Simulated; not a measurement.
# Angle-resolved view of the (110) face of fcc Ca (8-atom slab)

Aim: the bands that angle-resolved photoemission would see on the (110) face of fcc Ca (8-atom slab), and the vacuum level.

Method: DFT, PBEsol, plane-wave PAW, default files, scalar-relativistic.

## Step 1: Starting point

The cell holds 8 atoms: 8 Ca. Its edges and angles: a = 5.588 Å, b = 3.952 Å, c = 29.831 Å, α = 90.0°, β = 90.0°, γ = 90.0°. It derives from Ca. How the cell was made: stoichiometric; both faces alike. Regions: L1, 1 atom (1 Ca); L2, 1 atom (1 Ca); L3, 1 atom (1 Ca); mid, 2 atoms (2 Ca); rest, 3 atoms (3 Ca). Vacuum lies along c.

## Step 2: Relaxing the atoms

The cut or typed positions aren't at rest, and spectra shift with geometry, so the relaxation comes first. 2 atoms are held to stand for the bulk.

input.yaml

```yaml
crystal:
  lattice:
    - [5.5884, 0.0, 0.0]
    - [0.0, 3.951595536, 0.0]
    - [0.0, 0.0, 29.8305843759]
  atoms:
    - { symbol: Ca, position: [1.0, 0.0, 0.731818864] }
    - { symbol: Ca, position: [0.5, 0.5, 0.665584903] }
    - { symbol: Ca, position: [1.0, 0.0, 0.599350942] }
    - { symbol: Ca, position: [0.5, 0.5, 0.533116981] }
    - { symbol: Ca, position: [1.0, 0.0, 0.466883019] }
    - { symbol: Ca, position: [0.5, 0.5, 0.400649058] }
    - { symbol: Ca, position: [1.0, 0.0, 0.334415097] }
    - { symbol: Ca, position: [0.5, 0.5, 0.268181136] }
kpoints:
  mp_grid: { grid: [6, 8, 1] }
scf:
  occupations: { method: fermi_dirac, width: 0.05 }
  n_extra_bands: 8
hamiltonian:
  xc: pbesol
  pseudopotentials: { kind: paw }
output:
  forces: true
  write_potential: true
  volumetric_format: []
relax:
  f_tol: 0.03
  max_steps: 45
  constraints: [{ sites: [3, 4] }]
```

Run with:

```console
> dft run input.yaml --threads 4 --pin off --max-ram 10240MiB --backend cpu --events-out ev --progress --plain --runs-dir out
```

Numbers of over 12 decimals in the logs are rounded to 6 here.

The log of the run:

```text
scf.n_extra_bands = 8 over 40 filled bands (N_el = 80.0): the run solves 48 bands
Engine: dft, x86_64-unknown-linux-gnu
Pseudopotentials: kind: paw
Pseudopotential: Ca, paw, valence charge 10, recommended cutoff 420 eV (normal), Ca.paw
Functional definition: PBEsol
  exchange = pbesol_x
  correlation = pbesol_c
Crystal: 8 atoms, lattice volume = 658.752 Å³
Basis set: ecut = 420 eV, 12941 PW (Γ), exchange–correlation on 80×54×400 points (8 copies of the dense FFT grid, shifted against one another)
Bands: 48, of which v1, the nominal top of the filled ones, is band 40 counted from 1 (39 counted from 0)
Symmetry: 8 space group operations
Space group: Pmmn (ITA 59), of the structure as read, at distance tolerance 8.7e-5 Å
k-points: 20 of 48
Non-local potential: Ca, projectors of the file, l = 0: 3, l = 1: 2, l = 2: 2
PAW form: soft (Blöchl's): semilocal exchange-correlation on the pseudo side does not see the compensation charge
PAW frozen core: Ca, regenerated for the run's functional, and the local potential with it (the file was generated under x = pbe(κ = 0.804, μ = 0.219515), c = pbe(β = 0.066725))
PAW one-centre angular grid: Ca, 110 points (default); XC on 64 Gauss nodes
Initial density: superposition of atomic densities (neutral atoms: chi_scale 0, normalization atom), corrected by the library's trained network
Initial wavefunctions: pseudopotential atomic-orbital guess
Functional: x = pbesol(κ = 0.804, μ = 0.123457), c = pbesol(β = 0.046)
SCF iter   1: F=—  HF=-14348.258357 eV  |F-HF|=—  |Δ(HF+E_count)|=         —  Δρ=2.63e-3  dr2=2.26e0  ethr=1.77e-3  ⟨swp⟩=17.0  Hψ=5799  notcnv=0
preconditioner: auto → LDOS  [metal: Δε(μ)=0.039 eV  Ē_g=1.864 eV  σ=0.050 eV  W_gap=0.19  n_scr=70 (ndim 8)  ℏωp=5.8 eV  f_vac=0.404  D(μ)=12.89/eV (n_scr^D=64)  β→1.0]
SCF iter   2: F=—  HF=-14348.191055 eV  |F-HF|=—  |Δ(HF+E_count)|=   6.73e-2  Δρ=1.08e-3  dr2=7.52e-2  ethr=1.77e-3  ⟨swp⟩=3.1  Hψ=1254  notcnv=0
SCF iter   3: F=—  HF=-14348.191373 eV  |F-HF|=—  |Δ(HF+E_count)|=   3.18e-4  Δρ=8.44e-4  dr2=2.04e-2  ethr=9.40e-5  ⟨swp⟩=3.4  Hψ=1851  notcnv=0  defer=2
SCF iter   4: F=—  HF=-14348.189762 eV  |F-HF|=—  |Δ(HF+E_count)|=   1.61e-3  Δρ=2.02e-4  dr2=4.37e-4  ethr=2.55e-5  ⟨swp⟩=2.2  Hψ=1698  notcnv=0  defer=1
SCF iter   5: F=—  HF=-14348.189782 eV  |F-HF|=—  |Δ(HF+E_count)|=   2.03e-5  Δρ=7.42e-5  dr2=1.11e-4  ethr=5.47e-7  ⟨swp⟩=2.5  Hψ=1664  notcnv=0
SCF iter   6: F=-14348.189805 eV  HF=-14348.189804 eV  |F-HF|=7.88e-7  |Δ(HF+E_count)|=   2.20e-5  Δρ=1.82e-5  dr2=6.86e-6  ethr=2.81e-8  ⟨swp⟩=14.3  Hψ=8947  notcnv=0
SCF 1 converged in 6 iterations: F = -14348.189805 eV  dr2 = 6.86e-6
  greatest PAW one-centre occupation: 0.996 electrons in one spin orbital (limit 2), on the Ca atom at site 7 (counted from 0), in its partial waves of l = 0
relax step   1: F+E_penalty+E_count = -14348.18980464 eV  Δ(F+E_penalty+E_count) = +0.000e0 eV  max|allowed force component| = 1.981e-1 eV/Å  Δτ_max = 0.0000 Å  (6 SCF iters, dr2 threshold 2.25e-5 eV, accepted)
Initial density: handed on by an earlier stage of this run
Initial wavefunctions: those handed on with the density
iter 1 solved again at ethr=5.49e-4 eV; its pass at ethr=3.10e-3 eV (dr2=4.39e-1 eV) is discarded
SCF iter   1: F=—  HF=-14348.251110 eV  |F-HF|=—  |Δ(HF+E_count)|=         —  Δρ=1.78e-3  dr2=4.05e-1  ethr=5.49e-4  ⟨swp⟩=1.2  Hψ=3877  notcnv=0
preconditioner: auto → LDOS  [metal: Δε(μ)=0.010 eV  Ē_g=1.881 eV  σ=0.050 eV  W_gap=0.05  n_scr=70 (ndim 8)  ℏωp=5.8 eV  f_vac=0.414  D(μ)=13.83/eV (n_scr^D=74)  β→1.0]
SCF iter   2: F=—  HF=-14348.237175 eV  |F-HF|=—  |Δ(HF+E_count)|=   1.39e-2  Δρ=6.97e-4  dr2=8.90e-3  ethr=5.06e-4  ⟨swp⟩=2.2  Hψ=1184  notcnv=0
SCF iter   3: F=—  HF=-14348.237148 eV  |F-HF|=—  |Δ(HF+E_count)|=   2.67e-5  Δρ=4.65e-4  dr2=4.47e-3  ethr=1.11e-5  ⟨swp⟩=2.0  Hψ=1738  notcnv=0
SCF iter   4: F=—  HF=-14348.236839 eV  |F-HF|=—  |Δ(HF+E_count)|=   3.09e-4  Δρ=1.56e-4  dr2=4.11e-4  ethr=5.59e-6  ⟨swp⟩=2.1  Hψ=1630  notcnv=0  defer=1
SCF iter   5: F=—  HF=-14348.236766 eV  |F-HF|=—  |Δ(HF+E_count)|=   7.31e-5  Δρ=4.19e-5  dr2=3.48e-5  ethr=5.14e-7  ⟨swp⟩=2.0  Hψ=1620  notcnv=0
SCF iter   6: F=-14348.236770 eV  HF=-14348.236770 eV  |F-HF|=4.83e-7  |Δ(HF+E_count)|=   3.78e-6  Δρ=1.19e-5  dr2=2.24e-6  ethr=3.07e-9  ⟨swp⟩=13.2  Hψ=8515  notcnv=0
SCF 2 converged in 6 iterations: F = -14348.236770 eV  dr2 = 2.24e-6
relax step   2: F+E_penalty+E_count = -14348.23677035 eV  Δ(F+E_penalty+E_count) = -4.697e-2 eV  max|allowed force component| = 1.261e-1 eV/Å  Δτ_max = 0.1497 Å  (6 SCF iters, dr2 threshold 2.45e-6 eV, accepted)
iter 1 solved again at ethr=5.17e-4 eV; its pass at ethr=3.10e-3 eV (dr2=4.13e-1 eV) is discarded
SCF iter   1: F=—  HF=-14348.277790 eV  |F-HF|=—  |Δ(HF+E_count)|=         —  Δρ=2.23e-3  dr2=3.79e-1  ethr=5.17e-4  ⟨swp⟩=1.0  Hψ=3680  notcnv=0
preconditioner: auto → LDOS  [metal: Δε(μ)=0.001 eV  Ē_g=1.896 eV  σ=0.050 eV  W_gap=0.01  n_scr=70 (ndim 8)  ℏωp=5.8 eV  f_vac=0.427  D(μ)=12.88/eV (n_scr^D=64)  β→1.0]
SCF iter   2: F=—  HF=-14348.257784 eV  |F-HF|=—  |Δ(HF+E_count)|=   2.00e-2  Δρ=8.86e-4  dr2=1.85e-2  ethr=4.74e-4  ⟨swp⟩=2.8  Hψ=1303  notcnv=0
SCF iter   3: F=—  HF=-14348.256935 eV  |F-HF|=—  |Δ(HF+E_count)|=   8.49e-4  Δρ=4.45e-4  dr2=3.96e-3  ethr=2.31e-5  ⟨swp⟩=2.0  Hψ=1751  notcnv=0
SCF iter   4: F=—  HF=-14348.256721 eV  |F-HF|=—  |Δ(HF+E_count)|=   2.14e-4  Δρ=1.64e-4  dr2=4.67e-4  ethr=4.95e-6  ⟨swp⟩=2.0  Hψ=1584  notcnv=0
SCF iter   5: F=—  HF=-14348.256603 eV  |F-HF|=—  |Δ(HF+E_count)|=   1.18e-4  Δρ=5.39e-5  dr2=5.74e-5  ethr=5.84e-7  ⟨swp⟩=2.0  Hψ=1636  notcnv=0
SCF iter   6: F=—  HF=-14348.256604 eV  |F-HF|=—  |Δ(HF+E_count)|=   8.60e-7  Δρ=1.40e-5  dr2=3.53e-6  ethr=7.17e-8  ⟨swp⟩=2.1  Hψ=1656  notcnv=0
SCF iter   7: F=-14348.256606 eV  HF=-14348.256606 eV  |F-HF|=1.38e-7  |Δ(HF+E_count)|=   1.92e-6  Δρ=6.56e-6  dr2=4.49e-7  ethr=1.24e-9  ⟨swp⟩=14.2  Hψ=7839  notcnv=0
SCF 3 converged in 7 iterations: F = -14348.256606 eV  dr2 = 4.49e-7
relax step   3: F+E_penalty+E_count = -14348.25660571 eV  Δ(F+E_penalty+E_count) = -1.984e-2 eV  max|allowed force component| = 4.439e-2 eV/Å  Δτ_max = 0.1935 Å  (7 SCF iters, dr2 threshold 9.93e-7 eV, accepted)
SCF iter   1: F=—  HF=-14348.259028 eV  |F-HF|=—  |Δ(HF+E_count)|=         —  Δρ=4.41e-4  dr2=1.56e-2  ethr=8.35e-5  ⟨swp⟩=3.2  Hψ=1837  notcnv=0
preconditioner: auto → LDOS  [metal: Δε(μ)=0.010 eV  Ē_g=1.886 eV  σ=0.050 eV  W_gap=0.05  n_scr=70 (ndim 8)  ℏωp=5.8 eV  f_vac=0.422  D(μ)=13.62/eV (n_scr^D=70)  β→1.0]
SCF iter   2: F=—  HF=-14348.257934 eV  |F-HF|=—  |Δ(HF+E_count)|=   1.09e-3  Δρ=1.75e-4  dr2=5.10e-4  ethr=1.95e-5  ⟨swp⟩=1.0  Hψ=1120  notcnv=0
SCF iter   3: F=—  HF=-14348.257947 eV  |F-HF|=—  |Δ(HF+E_count)|=   1.24e-5  Δρ=9.55e-5  dr2=1.29e-4  ethr=6.38e-7  ⟨swp⟩=2.0  Hψ=1616  notcnv=0
SCF iter   4: F=—  HF=-14348.257931 eV  |F-HF|=—  |Δ(HF+E_count)|=   1.53e-5  Δρ=2.64e-5  dr2=1.49e-5  ethr=1.61e-7  ⟨swp⟩=2.0  Hψ=1624  notcnv=0
SCF iter   5: F=—  HF=-14348.257799 eV  |F-HF|=—  |Δ(HF+E_count)|=   1.32e-4  Δρ=9.88e-6  dr2=2.09e-6  ethr=1.86e-8  ⟨swp⟩=3.0  Hψ=1786  notcnv=0
SCF iter   6: F=—  HF=-14348.257799 eV  |F-HF|=—  |Δ(HF+E_count)|=   9.60e-8  Δρ=2.75e-6  dr2=2.30e-7  ethr=2.61e-9  ⟨swp⟩=2.0  Hψ=1179  notcnv=0
SCF iter   7: F=-14348.257799 eV  HF=-14348.257799 eV  |F-HF|=1.51e-8  |Δ(HF+E_count)|=   4.79e-9  Δρ=1.08e-6  dr2=2.57e-8  ethr=1.25e-10  ⟨swp⟩=12.3  Hψ=6782  notcnv=0
SCF 4 converged in 7 iterations: F = -14348.257799 eV  dr2 = 2.57e-8
relax step   4: F+E_penalty+E_count = -14348.25779929 eV  Δ(F+E_penalty+E_count) = -1.194e-3 eV  max|allowed force component| = 1.029e-2 eV/Å  Δτ_max = 0.0220 Å  (7 SCF iters, accepted)
NSCF: frozen V_eff on 20 k-points
the band table was solved once a step of the walk had ended and its energy, with any forces and stress, was formed, with the checks that follow a solve (4775 applications of the Hamiltonian). They found nothing against the state; the energy, forces and stress were not computed again (output.eigenvalues in the input reference)
WARN: The output density's exchange-correlation potential varies sharply where the density is thin. Do not read a vacuum level from v_tot or v_xc, or from such a field of the output density. On a cell that repeats whose density bears no net charge and no dipole along the vacuum's axis use v_es (v_loc + v_h of the components); under efield.dipole_correction with no amplitude use v_es + v_field, which holds any externa [...]
SCF converged after 7 iterations
Free energy (F): -14348.257799 eV
Harris-Foulkes:  -14348.257799 eV  (|F-HF|=1.51e-8)
Internal energy: -14348.152900 eV  (E = F + TS)
E sigma→0 (E₀):  -14348.205350 eV
Entropy (-TS):   -0.104900 eV (-13.112 meV/atom)
Fermi energy:    1.213381 eV
--- Per-component energies (eV) ---
  E_band       = -1705.155409
  E_kinetic    = 2198.550644
  E_local      = -38640.942127  (includes V_loc(G=0)·N_el)
  E_nonlocal   = 517.491919
  E_hartree    = 18039.813583
  E_xc         = -1071.007488
  E_vxc        = -1341.641876  (∫ρ·V_xc dr)
  E_paw        = -6693.538920  (= ΣΔE_a)
  E_vpaw       = -518.256631  (= ΣTr[D̂ρ^β])
  E_aug_tail   = -0.000046  (compensation charges beyond the density's cutoff)
  E_ewald      = 11300.529180
  E_core_change = 0.950355  (= ΣΔE_core)
  E_smearing   = -0.104900  (= −TS)
  E_closure    = 0.000000  (closes the sum)
  Σ components = -14348.257799   (vs F -14348.257799, Δ=0.00e0)
--- Forces (eV/Å), atoms counted from 1 ---
  atom   1  Ca     0.00000000     0.00000000    -0.00405617
  atom   2  Ca     0.00000000     0.00000000    -0.00065550
  atom   3  Ca     0.00000000     0.00000000     0.01028623
  atom   4  Ca     0.00000000     0.00000000    -0.09262662
  atom   5  Ca     0.00000000     0.00000000     0.09262662
  atom   6  Ca     0.00000000     0.00000000    -0.01028623
  atom   7  Ca     0.00000000     0.00000000     0.00065550
  atom   8  Ca     0.00000000     0.00000000     0.00405617
  max |Σ_I F_I| component: 5.20e-18 eV/Å
--- Band table (eV; the first three rows and the last of 20) ---
  k-point 0: bands = [... 36 lower, 0.0575, 0.7982, 0.8846, 1.1056, 1.4890, 1.5662, 1.7965, 1.8861, ... 4 higher]
  k-point 1: bands = [... 36 lower, 0.1898, 0.9323, 0.9856, 1.1964, 1.5772, 1.6237, 1.8132, 1.8497, ... 4 higher]
  k-point 2: bands = [... 36 lower, 0.5322, 1.1802, 1.2304, 1.3310, 1.6280, 1.7233, 1.7825, 1.7829, ... 4 higher]
  k-point 19: bands = [... 36 lower, 0.9692, 0.9692, 1.0325, 1.0325, 1.2044, 1.2044, 1.2483, 1.2483, ... 4 higher]
--- Relaxed structure (4 steps of the walk, 4 accepted, 0 SCFs on fresh bases) ---
  F+E_penalty+E_count = -14348.25779929 eV   max|allowed force component| = 1.029e-2 eV/Å
  atoms:
    - { symbol: Ca, position: [1.0, 0.0, 0.721053] }
    - { symbol: Ca, position: [0.5, 0.5, 0.659590] }
    - { symbol: Ca, position: [1.0, 0, 0.596272] }
    - { symbol: Ca, position: [0.5, 0.5, 0.533117] }
    - { symbol: Ca, position: [1.0, 0.0, 0.466883] }
    - { symbol: Ca, position: [0.5, 0.5, 0.403728] }
    - { symbol: Ca, position: [1.0, 0.0, 0.340410] }
    - { symbol: Ca, position: [0.5, 0.5, 0.278947] }
```

Wall time 27 s (4 threads of Intel Xeon Platinum 8488C (Sapphire Rapids), shared host); peak memory 1.3 GiB; 1.7 min of CPU time.

The steps of the relaxation:

```tsv
step	energy less that of the first step (eV)	largest force component (eV/Å)
1	0.0000	0.1981
2	-0.0470	0.1261
3	-0.0668	0.0444
4	-0.0680	0.0103
```

Forces are held to the 8 operations that the run works with; a distortion that breaks them can't arise in this run.

The atoms that moved most (Å):

```tsv
atom	dx	dy	dz	length
Ca1	0.000	0.000	-0.321	0.321
Ca8	0.000	0.000	0.321	0.321
Ca2	0.000	0.000	-0.179	0.179
Ca7	0.000	0.000	0.179	0.179
Ca3	0.000	0.000	-0.092	0.092
Ca6	0.000	0.000	0.092	0.092
```

Final coordinates:

```cif
data_structure
_symmetry_space_group_name_H-M 'P 1'
_symmetry_Int_Tables_number 1
_cell_length_a 5.5884
_cell_length_b 3.9516
_cell_length_c 29.8306
_cell_angle_alpha 90.000
_cell_angle_beta 90.000
_cell_angle_gamma 90.000
_cell_volume 658.75
loop_
_atom_site_label
_atom_site_type_symbol
_atom_site_fract_x
_atom_site_fract_y
_atom_site_fract_z
_atom_site_occupancy
Ca1 Ca 0.00000 0.00000 0.72105 1
Ca2 Ca 0.50000 0.50000 0.65959 1
Ca3 Ca 0.00000 0.00000 0.59627 1
Ca4 Ca 0.50000 0.50000 0.53312 1
Ca5 Ca 0.00000 0.00000 0.46688 1
Ca6 Ca 0.50000 0.50000 0.40373 1
Ca7 Ca 0.00000 0.00000 0.34041 1
Ca8 Ca 0.50000 0.50000 0.27895 1
```

This step gave:

```
free energy               : -14348.2578 eV
energy at zero smearing   : -14348.2053 eV
smearing term TS          : 0.1049 eV
Fermi energy              : 1.213 eV
symmetry operations       : 8
work function, upper face : 2.830 eV
work function, lower face : 2.830 eV
```

The relaxation ends 8.5 meV an atom lower, with a largest force component of 0.010 eV/Å on the free atoms.

(Continued in part 2 of 2.)

[Logs are printed without paths, hosts, clocks, repeated set-up lines and the standing remarks that a program may print on its own settings, such as how far it seeks lower states.]

[Hosts, paths, dates, database ids (printed as entryN), source tags and the programs' standing remarks are cut or masked in the printed files.]

[Maps of the electrostatic potential energy from the program leave out the sawtooth potential of an applied field or a dipole correction, so their vacuum need not be flat; work functions include it.]
